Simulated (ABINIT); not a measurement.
# Beyond one shot: CdTe (F-43m)

Aim: iterate the self-energy on CdTe (F-43m) and follow the gap from cycle to cycle.

Method: PBE and many-body steps on it, plane waves, in ABINIT 10.8.3.

**The experiments to reproduce.**

- Gap 1.48 ± 0.02 eV: direct optical gap from Tauc analysis, 1.5 h deposition; UV-vis diffuse reflectance; film (electrodeposited 1.5 h on FTO, Te-rich) (“Electrodeposition of CdTe Thin Films for Solar Energy Water Splitting”, 2020, pmc:7177234).

- Gap 1.592 eV: near-band-edge L1 bound-exciton energy extrapolated to 0 K (Varshni), slightly below the true gap; temperature-dependent photoluminescence; 0 K; bulk crystal (vertical Bridgman single crystal) (“Photoluminescence characteristics of Cd1-xMnxTe single crystals grown by the vertical Bridgman method”, 2012, pmc:3275455).

- Gap 1.32 ± 0.02 eV: direct optical gap from Tauc analysis, 2.5 h deposition; UV-vis diffuse reflectance; film (electrodeposited 2.5 h on FTO, nearly stoichiometric) (“Electrodeposition of CdTe Thin Films for Solar Energy Water Splitting”, 2020, pmc:7177234).

This is a report of a sequence of runs, with most program output left out.

## 1. Set-up

The structure is cubic, space group F-43m (No. 216). Conventional cell: a = 6.480 Å, b = 6.480 Å, c = 6.480 Å, α = 90.00°, β = 90.00°, γ = 90.00°. Cd has 4 Te at 2.81 Å nearest. Nearest to Te lie 4 Cd at 2.81 Å. Farther neighbours and most contacts between anions are not listed.

Coordinates:

```cif
data_structure
_symmetry_space_group_name_H-M 'F-43m'
_symmetry_Int_Tables_number 216
_cell_length_a 6.4800
_cell_length_b 6.4800
_cell_length_c 6.4800
_cell_angle_alpha 90.000
_cell_angle_beta 90.000
_cell_angle_gamma 90.000
_cell_volume 272.10
loop_
_atom_site_label
_atom_site_type_symbol
_atom_site_symmetry_multiplicity
_atom_site_Wyckoff_symbol
_atom_site_fract_x
_atom_site_fract_y
_atom_site_fract_z
_atom_site_occupancy
Cd1 Cd 4 a 0.00000 0.00000 0.00000 1
Te1 Te 4 d 0.25000 0.25000 0.75000 1
```

The cell and positions come from the Crystallography Open Database and are kept as given unless a step says otherwise. Spin-orbit coupling is left out unless a step names it.

## 2. Empty states on the mesh, 4×4×4 mesh, 220 bands

This step: ABINIT 10.8.3; DFT, PBE, plane waves, norm-conserving pseudopotentials.

The sums over transitions need many empty states on a uniform mesh; this step solves for them.

Input file run.abi:

```
acell 3*1.0 Angstrom
rprim 
  0.000000000000 3.240000000000 3.240000000000
  3.240000000000 0.000000000000 3.240000000000
  3.240000000000 3.240000000000 0.000000000000
ntypat 2
znucl 48 52
natom 2
typat 1 2
xred 
  0.000000000000 0.000000000000 0.000000000000
  0.250000000000 0.250000000000 0.250000000000
pp_dirpath "pseudos"
pseudos "Cd.upf, Te.upf"
ecut 47
ngkpt 4 4 4
nshiftk 1
shiftk 0 0 0
kptopt 1
chksymbreak 0
iscf -2
irdden 1
istwfk *1
nband 220
nbdbuf 20
tolwfr 1e-09
nstep 60
prtvol 0
indata_prefix "in"
outdata_prefix "out"
tmpdata_prefix "tmp"
```

On the command line:

```
OMP_NUM_THREADS=1 mpirun -n 8 abinit run.abi > log
```

Elapsed: 2.8 min, on 8 MPI ranks of Arm Neoverse N1, shared host; peak memory 0.92 GiB.

This step gave:

| Property | Result |
| --- | --- |
| gap | 0.7704 eV |
| k of the valence top | 0, 0, 0 |
| k of the conduction bottom | 0, 0, 0 |
| least direct gap | 0.7704 eV |
| k points computed | 8 |
| lowest point of the top converged band, above the valence top | 100.1589 eV |

On this mesh the gap is 0.770 eV.

The density comes from a self-consistent run that is not shown.

## 3. Screening, 4×4×4 mesh, 200 bands, screening to 163.3 eV

The RPA dielectric matrix is built and inverted for each q.

This step: RPA screening on PBE, plane waves, norm-conserving pseudopotentials.

Edit run.abi of step 2 so:

```diff
@@ -20,10 +20,11 @@
 chksymbreak 0
-iscf -2
-irdden 1
 istwfk *1
-nband 220
-nbdbuf 20
-tolwfr 1e-09
-nstep 60
-prtvol 0
+occopt 1
+irdwfk 1
+optdriver 3
+nband 200
+ecuteps 6
+inclvkb 2
+awtr 1
+symchi 1
 indata_prefix "in"
```

It took 6 min on 8 MPI ranks; peak memory 4.1 GiB.

Numbers from this step:

```
ε∞ with local fields, on this mesh, along the program's q direction : 25.82
the same without local fields                                       : 27.06
plasma frequency                                                    : 29.86 eV
plane waves in the screening matrix                                 : 331
```

Local fields lower ε∞ by 5 %.

## 4. G0W0

The self-energy is evaluated for the states that the input lists, and the levels follow from it, in one-shot runs by the linearised quasiparticle equation.

This step: G0W0 on PBE, plane waves, norm-conserving pseudopotentials.

Edit run.abi of step 3 so:

```diff
@@ -23,8 +23,15 @@
 irdwfk 1
-optdriver 3
+optdriver 4
 nband 200
+gwcalctyp 0
+ecutsigx 47
+symsigma 1
+nkptgw 1
+kptgw 
+  0.0000000000 0.0000000000 0.0000000000
+bdgw 
+  20 26
 ecuteps 6
-inclvkb 2
-awtr 1
-symchi 1
+irdscr 1
+ppmodel 1
 indata_prefix "in"
```

It took 22 s on 8 MPI ranks; peak memory 3.1 GiB; 2.7 min of CPU time.

This step gave:

```yaml
g0w0_gap_on_the_points_computed: 1.542 eV
starting_gap_on_the_mesh: 0.7704 eV
k_of_the_valence_top: 0, 0, 0
k_of_the_conduction_bottom: 0, 0, 0
z_at_the_valence_top: 0.799
z_at_the_conduction_bottom: 0.811
least_direct_g0w0_gap_on_the_computed_points: 1.542 eV
```

The gap on the mesh goes from 0.77 eV to 1.54 eV, a correction of +0.77 eV.

## 5. evGW0, cycle 1

This step: evGW0 on PBE, plane waves, norm-conserving pseudopotentials.

Edit run.abi of step 4 so:

```diff
@@ -25,10 +25,24 @@
 nband 200
-gwcalctyp 0
+gwcalctyp 10
 ecutsigx 47
 symsigma 1
-nkptgw 1
+nkptgw 8
 kptgw 
   0.0000000000 0.0000000000 0.0000000000
+  0.2500000000 0.0000000000 0.0000000000
+  0.5000000000 0.0000000000 0.0000000000
+  0.2500000000 0.2500000000 0.0000000000
+  0.5000000000 0.2500000000 0.0000000000
+  -0.2500000000 0.2500000000 0.0000000000
+  0.5000000000 0.5000000000 0.0000000000
+  -0.2500000000 0.5000000000 0.2500000000
 bdgw 
-  20 26
+  15 27
+  15 27
+  15 27
+  15 27
+  15 27
+  15 27
+  15 27
+  15 27
 ecuteps 6
```

Run time: 11 min. Hardware: 8 MPI ranks; peak memory 4.4 GiB.

Numbers from this step:

```yaml
quasiparticle_gap_on_the_mesh: 1.733 eV
gap_of_the_density_functional_on_the_mesh: 0.7704 eV
k_of_the_valence_top: 0, 0, 0
k_of_the_conduction_bottom: 0, 0, 0
z_at_the_valence_top: 0.799
z_at_the_conduction_bottom: 0.811
least_direct_quasiparticle_gap_on_the_computed_points: 1.733 eV
```

Against G0W0 in ABINIT (4×4×4 mesh, 200 bands, screening to 163.3 eV, Godby-Needs plasmon pole), the gap moves by +0.191 eV. This first cycle still uses the starting levels; it takes the full correction, at all points of the mesh, and its linearised value is 1.542 eV.

## 6. evGW0, cycle 2

The corrected levels of the last cycle go back in.

Edit run.abi of step 5 so:

```diff
@@ -50,2 +50,3 @@
 ppmodel 1
+irdqps 1
 indata_prefix "in"
```

Run time: 11 min. Hardware: 8 MPI ranks; peak memory 4.4 GiB.

Numbers from this step:

```yaml
quasiparticle_gap_on_the_mesh: 1.63 eV
gap_of_the_density_functional_on_the_mesh: 0.7704 eV
k_of_the_valence_top: 0, 0, 0
k_of_the_conduction_bottom: 0, 0, 0
least_direct_quasiparticle_gap_on_the_computed_points: 1.63 eV
```

Against the cycle before, the gap moves by −0.103 eV.

## 7. evGW0, cycle 3

run.abi is that of step 6.

Elapsed: 11 min, on 8 MPI ranks; peak memory 4.4 GiB.

Numbers from this step:

| Property | Result |
| --- | --- |
| quasiparticle gap on the mesh | 1.641 eV |
| gap of the density functional on the mesh | 0.7704 eV |
| k of the valence top | 0, 0, 0 |
| k of the conduction bottom | 0, 0, 0 |
| least direct quasiparticle gap on the computed points | 1.641 eV |

Against the cycle before, the gap moves by +0.011 eV.

## 8. evGW0, cycle 4

run.abi is that of step 7.

Run time: 12 min. Hardware: 8 MPI ranks; peak memory 4.4 GiB; 88 min of CPU time.

Numbers from this step:

```
quasiparticle gap on the mesh                         : 1.639 eV
gap of the density functional on the mesh             : 0.7704 eV
k of the valence top                                  : 0, 0, 0
k of the conduction bottom                            : 0, 0, 0
least direct quasiparticle gap on the computed points : 1.639 eV
```

Against the cycle before, the gap moves by −0.002 eV.

## 9. Screening, 4×4×4 mesh, 200 bands, screening to 163.3 eV

This step: RPA screening on PBE, plane waves, norm-conserving pseudopotentials.

Input file run.abi:

```
acell 3*1.0 Angstrom
rprim 
  0.000000000000 3.240000000000 3.240000000000
  3.240000000000 0.000000000000 3.240000000000
  3.240000000000 3.240000000000 0.000000000000
ntypat 2
znucl 48 52
natom 2
typat 1 2
xred 
  0.000000000000 0.000000000000 0.000000000000
  0.250000000000 0.250000000000 0.250000000000
pp_dirpath "pseudos"
pseudos "Cd.upf, Te.upf"
ecut 47
ngkpt 4 4 4
nshiftk 1
shiftk 0 0 0
kptopt 1
chksymbreak 0
istwfk *1
occopt 1
irdwfk 1
optdriver 3
nband 200
ecuteps 6
inclvkb 2
awtr 1
symchi 1
gwcalctyp 10
mbpt_sciss 0.952 eV
nqptdm 1
qptdm 
  0 0 0
indata_prefix "in"
outdata_prefix "out"
tmpdata_prefix "tmp"
```

Wall time 45 s (8 MPI ranks); peak memory 4.1 GiB.

This step gave:

| Quantity | Value |
| --- | --- |
| ε∞ with local fields, on this mesh, along the program's q direction | 15.21 |
| the same without local fields | 16.04 |
| plasma frequency | 29.86 eV |
| plane waves in the screening matrix | 331 |

This screening uses the functional's bands under a rigid shift, the mean opening of the cycle before.

## 10. Screening, 4×4×4 mesh, 200 bands, screening to 163.3 eV

This step: RPA screening on PBE from quasiparticle energies, plane waves, norm-conserving pseudopotentials.

Edit run.abi of step 9 so:

```diff
@@ -29,7 +29,13 @@
 symchi 1
+irdqps 1
 gwcalctyp 10
-mbpt_sciss 0.952 eV
-nqptdm 1
+nqptdm 7
 qptdm 
-  0 0 0
+  0.2500000000 0.0000000000 0.0000000000
+  0.5000000000 0.0000000000 0.0000000000
+  0.2500000000 0.2500000000 0.0000000000
+  0.5000000000 0.2500000000 0.0000000000
+  -0.2500000000 0.2500000000 0.0000000000
+  0.5000000000 0.5000000000 0.0000000000
+  -0.2500000000 0.5000000000 0.2500000000
 indata_prefix "in"
```

Input file mrgscr.stdin:

```
2
merged
q0_SCR
out_SCR
1
```

On the command line:

```
OMP_NUM_THREADS=1 mpirun -n 8 abinit run.abi > log; mrgscr < mrgscr.stdin
```

It took 5.9 min on 8 MPI ranks; peak memory 3.9 GiB.

Numbers from this step:

```yaml
plasma_frequency: 29.86 eV
plane_waves_in_the_screening_matrix: 331
```

This screening reads the quasiparticle levels of the cycle before.

## 11. evGW, cycle 1

This step: evGW on PBE, plane waves, norm-conserving pseudopotentials.

Edit run.abi of step 10 so:

```diff
@@ -23,12 +23,10 @@
 irdwfk 1
-optdriver 3
+optdriver 4
 nband 200
-ecuteps 6
-inclvkb 2
-awtr 1
-symchi 1
-irdqps 1
 gwcalctyp 10
-nqptdm 7
-qptdm 
+ecutsigx 47
+symsigma 1
+nkptgw 8
+kptgw 
+  0.0000000000 0.0000000000 0.0000000000
   0.2500000000 0.0000000000 0.0000000000
@@ -40,2 +38,15 @@
   -0.2500000000 0.5000000000 0.2500000000
+bdgw 
+  15 27
+  15 27
+  15 27
+  15 27
+  15 27
+  15 27
+  15 27
+  15 27
+ecuteps 6
+irdscr 1
+ppmodel 1
+irdqps 1
 indata_prefix "in"
```

On the command line:

```
OMP_NUM_THREADS=1 mpirun -n 8 abinit run.abi > log
```

The job ended after 11 min (8 MPI ranks; peak memory 4.4 GiB).

Numbers from this step:

| Property | Result |
| --- | --- |
| quasiparticle gap on the mesh | 1.79 eV |
| gap of the density functional on the mesh | 0.7704 eV |
| k of the valence top | 0, 0, 0 |
| k of the conduction bottom | 0, 0, 0 |
| least direct quasiparticle gap on the computed points | 1.79 eV |

Against G0W0 in ABINIT (4×4×4 mesh, 200 bands, screening to 163.3 eV, Godby-Needs plasmon pole), the gap moves by +0.248 eV.

## 12. Screening, 4×4×4 mesh, 200 bands, screening to 163.3 eV

This step: RPA screening on PBE, plane waves, norm-conserving pseudopotentials.

Input file run.abi:

```
acell 3*1.0 Angstrom
rprim 
  0.000000000000 3.240000000000 3.240000000000
  3.240000000000 0.000000000000 3.240000000000
  3.240000000000 3.240000000000 0.000000000000
ntypat 2
znucl 48 52
natom 2
typat 1 2
xred 
  0.000000000000 0.000000000000 0.000000000000
  0.250000000000 0.250000000000 0.250000000000
pp_dirpath "pseudos"
pseudos "Cd.upf, Te.upf"
ecut 47
ngkpt 4 4 4
nshiftk 1
shiftk 0 0 0
kptopt 1
chksymbreak 0
istwfk *1
occopt 1
irdwfk 1
optdriver 3
nband 200
ecuteps 6
inclvkb 2
awtr 1
symchi 1
gwcalctyp 10
mbpt_sciss 1.133 eV
nqptdm 1
qptdm 
  0 0 0
indata_prefix "in"
outdata_prefix "out"
tmpdata_prefix "tmp"
```

Elapsed: 53 s, on 8 MPI ranks; peak memory 4.1 GiB; 7 min of CPU time.

This step gave:

```
ε∞ with local fields, on this mesh, along the program's q direction : 14.28
the same without local fields                                       : 15.06
plasma frequency                                                    : 29.86 eV
plane waves in the screening matrix                                 : 331
```

This screening uses the functional's bands under a rigid shift, the mean opening of the cycle before.

## 13. Screening, 4×4×4 mesh, 200 bands, screening to 163.3 eV

This step: RPA screening on PBE from quasiparticle energies, plane waves, norm-conserving pseudopotentials.

Edit run.abi of step 12 so:

```diff
@@ -29,7 +29,13 @@
 symchi 1
+irdqps 1
 gwcalctyp 10
-mbpt_sciss 1.133 eV
-nqptdm 1
+nqptdm 7
 qptdm 
-  0 0 0
+  0.2500000000 0.0000000000 0.0000000000
+  0.5000000000 0.0000000000 0.0000000000
+  0.2500000000 0.2500000000 0.0000000000
+  0.5000000000 0.2500000000 0.0000000000
+  -0.2500000000 0.2500000000 0.0000000000
+  0.5000000000 0.5000000000 0.0000000000
+  -0.2500000000 0.5000000000 0.2500000000
 indata_prefix "in"
```

mrgscr.stdin is that of step 10.

On the command line:

```
OMP_NUM_THREADS=1 mpirun -n 8 abinit run.abi > log; mrgscr < mrgscr.stdin
```

The job ended after 6.6 min (8 MPI ranks; peak memory 3.9 GiB; 53 min of CPU time).

Numbers from this step:

| Item | Value |
| --- | --- |
| plasma frequency | 29.86 eV |
| plane waves in the screening matrix | 331 |

This screening reads the quasiparticle levels of the cycle before.

## 14. evGW, cycle 2

This step: evGW on PBE, plane waves, norm-conserving pseudopotentials.

Edit run.abi of step 13 so:

```diff
@@ -23,12 +23,10 @@
 irdwfk 1
-optdriver 3
+optdriver 4
 nband 200
-ecuteps 6
-inclvkb 2
-awtr 1
-symchi 1
-irdqps 1
 gwcalctyp 10
-nqptdm 7
-qptdm 
+ecutsigx 47
+symsigma 1
+nkptgw 8
+kptgw 
+  0.0000000000 0.0000000000 0.0000000000
   0.2500000000 0.0000000000 0.0000000000
@@ -40,2 +38,15 @@
   -0.2500000000 0.5000000000 0.2500000000
+bdgw 
+  15 27
+  15 27
+  15 27
+  15 27
+  15 27
+  15 27
+  15 27
+  15 27
+ecuteps 6
+irdscr 1
+ppmodel 1
+irdqps 1
 indata_prefix "in"
```

On the command line:

```
OMP_NUM_THREADS=1 mpirun -n 8 abinit run.abi > log
```

Elapsed: 9.7 min, on 8 MPI ranks; peak memory 4.4 GiB.

Numbers from this step:

```yaml
quasiparticle_gap_on_the_mesh: 1.804 eV
gap_of_the_density_functional_on_the_mesh: 0.7704 eV
k_of_the_valence_top: 0, 0, 0
k_of_the_conduction_bottom: 0, 0, 0
least_direct_quasiparticle_gap_on_the_computed_points: 1.804 eV
```

Against the cycle before, the gap moves by +0.014 eV.

(Continued in part 2 of 2.)

[Paths, hosts, dates, memory and timing lines, banners, echoed tables and standing remarks are left out of the program output.]

[Logs are printed without paths, hosts, clocks, repeated set-up lines and the standing remarks that a program may print on its own settings, such as how far it seeks lower states.]

[Runs of the session that timed out or met a known fault of the program may be left out.]

[Hosts, paths, dates, database ids (printed as entryN), source tags and the programs' standing remarks are cut or masked in the printed files.]

[G0W0 gaps are taken among the corrected bands and points alone; a level outside them can change the order at an edge.]

[Where the unnamed code stands beside ABINIT at settings called matched, ABINIT's density can come from a denser mesh and the files from another edition; pairs whose starting gaps differed by over 0.03 eV were left out, so agreement reads better than it is.]
